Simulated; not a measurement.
# Tuning the hybrid under G0W0: Cs2AgBiBr6 (Fm-3m), part 2 of 2

Aim: G0W0 for Cs2AgBiBr6 (Fm-3m) as the exact-exchange fraction of the start is raised.

G0W0 on a series of starts, plane waves, PAW. Known limits of the many-body steps: not at the basis limit; d shell near the gap, gap tends to lie low; no spin-orbit coupling; coarse k mesh.

So far. Step 5 (Start PBE with 50 % exact exchange): Against the run with 2×2×2 mesh, 993 empty bands, screening to 110 eV, PAW set soft_1 files on PBE with 40 % exact exchange, the gap moves by +0.25 eV, while the start moved by +0.68 eV.

In doubt: one-shot GW on d or f shells is unsure, so the values of those runs are not to be relied on; masses and optical values from hybrid runs of this build are listed as unsure, which bears on the screening that GW takes from such a start.

**6. Start PBE with 60 % exact exchange**

This step: G0W0 on PBE with a share 0.6 of exact exchange, plane waves, PAW; PAW set soft_1.

File input.yaml:

```yaml
crystal:
  lattice:
    - [0.0, 5.744148, 5.744148]
    - [5.744148, 0.0, 5.744148]
    - [5.744148, 5.744148, 0.0]
  atoms:
    - { symbol: Cs, position: [0.75, 0.75, 0.75] }
    - { symbol: Cs, position: [0.25, 0.25, 0.25] }
    - { symbol: Ag, position: [0.5, 0.5, 0.5] }
    - { symbol: Bi, position: [0.0, 0.0, 0.0] }
    - { symbol: Br, position: [0.749194, 0.250806, 0.250806] }
    - { symbol: Br, position: [0.250806, 0.250806, 0.749194] }
    - { symbol: Br, position: [0.250806, 0.749194, 0.749194] }
    - { symbol: Br, position: [0.250806, 0.749194, 0.250806] }
    - { symbol: Br, position: [0.749194, 0.250806, 0.749194] }
    - { symbol: Br, position: [0.749194, 0.749194, 0.250806] }
kpoints:
  mp_grid: { grid: [2, 2, 2] }
hamiltonian:
  xc: { exchange: pbe, correlation: pbe, exx: { coeff: 0.6 } }
  pseudopotentials: { kind: paw, paw: { folder: soft_1 } }
scf:
  occupations: { method: fixed }
gw:
  n_empty_bands: 993
  ecut_chi: 110.0
  qp_bands: [v3, c3]
  qp_kpoints: band_edges
  screening: { model: contour_deformation }
```

Started as:

```bash
dft run input.yaml --threads 2 --pin off --max-ram 92160MiB --backend cuda --events-out ev --progress --plain --runs-dir out --devices 1 --max-vram 13GiB
```

Numbers of over 12 decimals in the logs are rounded to 6 here.

What it wrote:

```text
GPUs: using 1 of 1 available (devices: 1).
[...]
GPU FFT provider: cuFFT
GPU libraries: cuBLAS 13.8.2, cuFFT 12.4.0, cuSOLVER 12.3.4
Crystal: 10 atoms, lattice volume = 379.059 Å³
Basis set: ecut = 420 eV, 7391 PW (Γ)
Bands: 57, of which v1, the nominal top of the filled ones, is band 47 counted from 1 (46 counted from 0)
Symmetry: 48 space group operations
[...]
k-points: 3 of 8
[...]
1    45     -0.5177   -20.9804     1.7697   -20.1953  0.8433     0.4603     0.4669  root
     1    46     -0.5177   -20.9804     1.7697   -20.1953  0.8433     0.4603     0.4669  root
[...]
2    47      1.1207   -22.0798     1.2352   -21.7457  0.8549     2.0177     2.0219  root
     2    48      7.7796    -9.5421    -2.9287   -12.1262  0.8625     7.4356     7.4350  root
     2    49      7.7796    -9.5421    -2.9287   -12.1262  0.8625     7.4356     7.4350  root
     2    50      8.1509   -10.0264    -2.9729   -12.6489  0.8593     7.8013     7.8006  root
[key lines of the parts left out:]
Free energy (F): -48096.167219 eV
Fermi energy:    1.120747 eV
```

Wall time 95 s (1 × NVIDIA H100 80GB HBM3 (shared by 6 runs) with 2 threads of AMD EPYC 7R13 (Zen 3), shared host); peak memory 2.3 GiB.

Numbers from this step:

```yaml
bands_summed: 1040
rpa_eps_infinity_on_this_mesh_eigenvalues: 2.622, 2.622, 2.622
plane_waves_in_the_screening_matrix: 965
g0w0_gap_on_the_mesh: 3.980 eV
k_of_the_valence_top: 0, -0.5, -0.5
k_of_the_conduction_bottom: 0, 0, -0.5
starting_gap_on_the_mesh: 5.264 eV
least_direct_g0w0_gap_on_the_computed_points: 5.301 eV
```

Against the run with 2×2×2 mesh, 993 empty bands, screening to 110 eV, PAW set soft_1 files on PBE with 50 % exact exchange, the gap moves by +0.24 eV, while the start moved by +0.69 eV.

**7. Start PBE with 90 % exact exchange**

This step: G0W0 on PBE with a share 0.9 of exact exchange, plane waves, PAW; PAW set soft_1.

Edit input.yaml of step 6 so:

```diff
@@ -19,3 +19,3 @@
 hamiltonian:
-  xc: { exchange: pbe, correlation: pbe, exx: { coeff: 0.6 } }
+  xc: { exchange: pbe, correlation: pbe, exx: { coeff: 0.9 } }
   pseudopotentials: { kind: paw, paw: { folder: soft_1 } }
```

What it wrote:

```text
GPUs: using 1 of 1 available (devices: 1).
[...]
GPU FFT provider: cuFFT
GPU libraries: cuBLAS 13.8.2, cuFFT 12.4.0, cuSOLVER 12.3.4
Crystal: 10 atoms, lattice volume = 379.059 Å³
Basis set: ecut = 420 eV, 7391 PW (Γ)
Bands: 57, of which v1, the nominal top of the filled ones, is band 47 counted from 1 (46 counted from 0)
Symmetry: 48 space group operations
[...]
k-points: 3 of 8
[...]
1    45     -2.0930   -20.6267     1.4136   -21.4487  0.8741     0.1221     0.1426  root
     1    46     -2.0930   -20.6267     1.4136   -21.4487  0.8741     0.1221     0.1426  root
[...]
2    47     -0.1669   -21.5019     0.9249   -22.4416  0.8837     1.6868     1.6977  root
     2    48      8.5858    -9.1862    -2.7044   -10.9912  0.8890     7.6893     7.6865  root
     2    49      8.5858    -9.1862    -2.7044   -10.9912  0.8890     7.6893     7.6865  root
     2    50      8.9793    -9.6577    -2.7385   -11.4643  0.8865     8.0507     8.0475  root
[key lines of the parts left out:]
Free energy (F): -48124.179222 eV
Fermi energy:    -0.166908 eV
```

Wall time 1.7 min (1 × NVIDIA H100 80GB HBM3 (shared by 6 runs) with 2 threads); peak memory 2.4 GiB; 2.1 min of CPU time.

Numbers from this step:

```yaml
bands_summed: 1040
rpa_eps_infinity_on_this_mesh_eigenvalues: 2.225, 2.225, 2.225
plane_waves_in_the_screening_matrix: 965
g0w0_gap_on_the_mesh: 4.619 eV
k_of_the_valence_top: 0, -0.5, -0.5
k_of_the_conduction_bottom: 0, 0, -0.5
starting_gap_on_the_mesh: 7.403 eV
least_direct_g0w0_gap_on_the_computed_points: 5.888 eV
```

Against the run with 2×2×2 mesh, 993 empty bands, screening to 110 eV, PAW set soft_1 files on PBE with 60 % exact exchange, the gap moves by +0.64 eV, while the start moved by +2.14 eV.

**8. Start Hartree-Fock**

This step: G0W0 on Hartree-Fock, plane waves, PAW; PAW set soft_1.

Edit input.yaml of step 7 so:

```diff
@@ -19,3 +19,3 @@
 hamiltonian:
-  xc: { exchange: pbe, correlation: pbe, exx: { coeff: 0.9 } }
+  xc: hf
   pseudopotentials: { kind: paw, paw: { folder: soft_1 } }
```

What it wrote:

```text
GPUs: using 1 of 1 available (devices: 1).
[...]
GPU FFT provider: cuFFT
GPU libraries: cuBLAS 13.8.2, cuFFT 12.4.0, cuSOLVER 12.3.4
Crystal: 10 atoms, lattice volume = 379.059 Å³
Basis set: ecut = 420 eV, 7391 PW (Γ)
Bands: 57, of which v1, the nominal top of the filled ones, is band 47 counted from 1 (46 counted from 0)
Symmetry: 48 space group operations
[...]
k-points: 3 of 8
[...]
1    45     -1.2868   -20.5711     1.4663   -20.5342  0.8827     0.1350     0.1426  root
     1    46     -1.2868   -20.5711     1.4663   -20.5342  0.8827     0.1350     0.1426  root
[...]
2    47      0.7081   -21.4247     1.0080   -21.3436  0.8913     1.6324     1.6349  root
     2    48     10.2441    -9.0925    -2.5045    -9.1429  0.8960     7.8073     7.7900  root
     2    49     10.2441    -9.0925    -2.5045    -9.1429  0.8960     7.8073     7.7900  root
     2    50     10.6309    -9.5244    -2.5323    -9.5687  0.8938     8.1612     8.1429  root
[key lines of the parts left out:]
Free energy (F): -47484.089035 eV
Fermi energy:    0.708060 eV
```

The job ended after 1.7 min (1 × NVIDIA H100 80GB HBM3 (shared by 6 runs) with 2 threads; peak memory 2.4 GiB).

Numbers from this step:

```
bands summed                                 : 1040
RPA ε∞ on this mesh (eigenvalues)            : 2.134, 2.134, 2.134
plane waves in the screening matrix          : 965
G0W0 gap on the mesh                         : 4.810 eV
k of the valence top                         : 0, -0.5, -0.5
k of the conduction bottom                   : 0, 0, -0.5
starting gap on the mesh                     : 8.214 eV
least direct G0W0 gap on the computed points : 6.042 eV
```

Against the run with 2×2×2 mesh, 993 empty bands, screening to 110 eV, PAW set soft_1 files on PBE with 90 % exact exchange, the gap moves by +0.19 eV, while the start moved by +0.81 eV.

**9. The series**

All with 2×2×2 mesh, 993 empty bands, screening to 110 eV, PAW set soft_1 files. The hybrids mix exact exchange into PBE; the row at zero is PBE, and that at one is Hartree-Fock, without correlation. Times are wall times on 1 × NVIDIA H100 80GB HBM3 (shared by 6 runs) with 2 threads of AMD EPYC 7R13 (Zen 3), shared host, good to a factor of about two.

| exact-exchange fraction | starting gap (eV) | G0W0 gap (eV) | shift (eV) | mean RPA ε∞ | time |
| --- | --- | --- | --- | --- | --- |
| 0 | 1.31 | 2.31 | +1.00 | 5.52 | 18 s |
| 0.05 | 1.62 | 2.48 | +0.86 | 4.96 | 77 s |
| 0.4 | 3.89 | 3.49 | −0.40 | 3.07 | 92 s |
| 0.5 | 4.57 | 3.74 | −0.83 | 2.82 | 1.8 min |
| 0.6 | 5.26 | 3.98 | −1.28 | 2.62 | 95 s |
| 0.9 | 7.40 | 4.62 | −2.78 | 2.22 | 1.7 min |
| 1 | 8.21 | 4.81 | −3.40 | 2.13 | 1.7 min |

The parts of the quasiparticle energy at the two band edges (eV; QP = start + Σx + Σc − Vxc):

| run | edge | start | Σx | Σc | Vxc | Z | QP |
| --- | --- | --- | --- | --- | --- | --- | --- |
| PBE | valence top | 3.59 | -24.23 | 2.43 | -21.13 | 0.75 | 2.93 |
| PBE | conduction bottom | 4.90 | -9.58 | -3.45 | -13.36 | 0.78 | 5.24 |
| Hartree-Fock | valence top | 0.71 | -21.42 | 1.01 | -21.34 | 0.89 | 1.63 |
| Hartree-Fock | conduction bottom | 8.92 | -8.39 | -2.54 | -8.46 | 0.90 | 6.45 |

For a hybrid start, Vxc holds its share of exact exchange.

**10. Outcome**

- PBE: start 1.31 eV, G0W0 2.31 eV
- PBE with 5 % exact exchange: start 1.62 eV, G0W0 2.48 eV
- PBE with 40 % exact exchange: start 3.89 eV, G0W0 3.49 eV
- PBE with 50 % exact exchange: start 4.57 eV, G0W0 3.74 eV
- PBE with 60 % exact exchange: start 5.26 eV, G0W0 3.98 eV
- PBE with 90 % exact exchange: start 7.40 eV, G0W0 4.62 eV
- Hartree-Fock: start 8.21 eV, G0W0 4.81 eV
- known limits: not at the basis limit; d shell near the gap, gap tends to lie low; no spin-orbit coupling; coarse k mesh

**Reading.** From 0 to 1 the starting gap changes by +6.90 eV and the G0W0 gap by +2.50 eV, while the mean ε∞ goes from 5.52 to 2.13. Against experiment, by G0W0@PBE: the gap of 2.31 eV lies +0.13 eV from the measured 2.18 eV (indirect, 2022); the gap of 2.31 eV lies +0.01 eV from the measured 2.3 eV (optical, 2024); the gap of 2.31 eV lies +0.06 eV from the measured 2.25 eV (indirect, 2020); the gap of 2.31 eV lies +0.26 eV from the measured 2.05 eV (optical, 2024); the gap of 2.31 eV lies +0.19 eV from the measured 2.12 eV (indirect, 300 K, 2020). An exciton line or allowed optical edge lies below the quasiparticle gap by the binding energy; a forbidden edge can push the onset above it. The fundamental gap at the top of the series is 4.81 eV. These are gaps on a coarse mesh. The calculation has static nuclei and no excitons; a measured gap holds zero-point and thermal motion, which mostly lowers it. With atoms this heavy the missing spin-orbit coupling can matter too. Bands and cutoff are finite, so the gap is not at the basis limit. The miss can reach some tenths of an eV and take either sign; the mesh is an error of its own. The 2×2×2 mesh is coarse for this cell (its supercell is 16 Å along the shortest edge). The RPA ε∞ on it, from the PBE start, is 5.52; such meshes misread the long-range screening, most where the gap is narrow. The program warns that the mesh is coarse for exact exchange, which bears on the hybrid start's gap. Where an edge is built on 6p states of lead, bismuth or thallium, scalar-relativistic gaps usually stand too wide, by a few tenths to over one eV. A d shell, filled or nearly so, lies near the gap. One-shot GW converges very slowly in bands there, not always from below, and on a semilocal start the gap tends to come out low; starts rich in exact exchange can overshoot instead.

[Paths, hosts, dates, memory and timing lines, banners, echoed tables and standing remarks are left out of the program output.]

[Logs are printed without paths, hosts, clocks, repeated set-up lines and the standing remarks that a program may print on its own settings, such as how far it seeks lower states.]

[Runs of the session that timed out or met a known fault of the program may be left out.]

[Cells called generated may have been cut or substituted from an entry of the Crystallography Open Database or the Materials Project.]

[Hosts, paths, dates, database ids (printed as entryN), source tags and the programs' standing remarks are cut or masked in the printed files.]
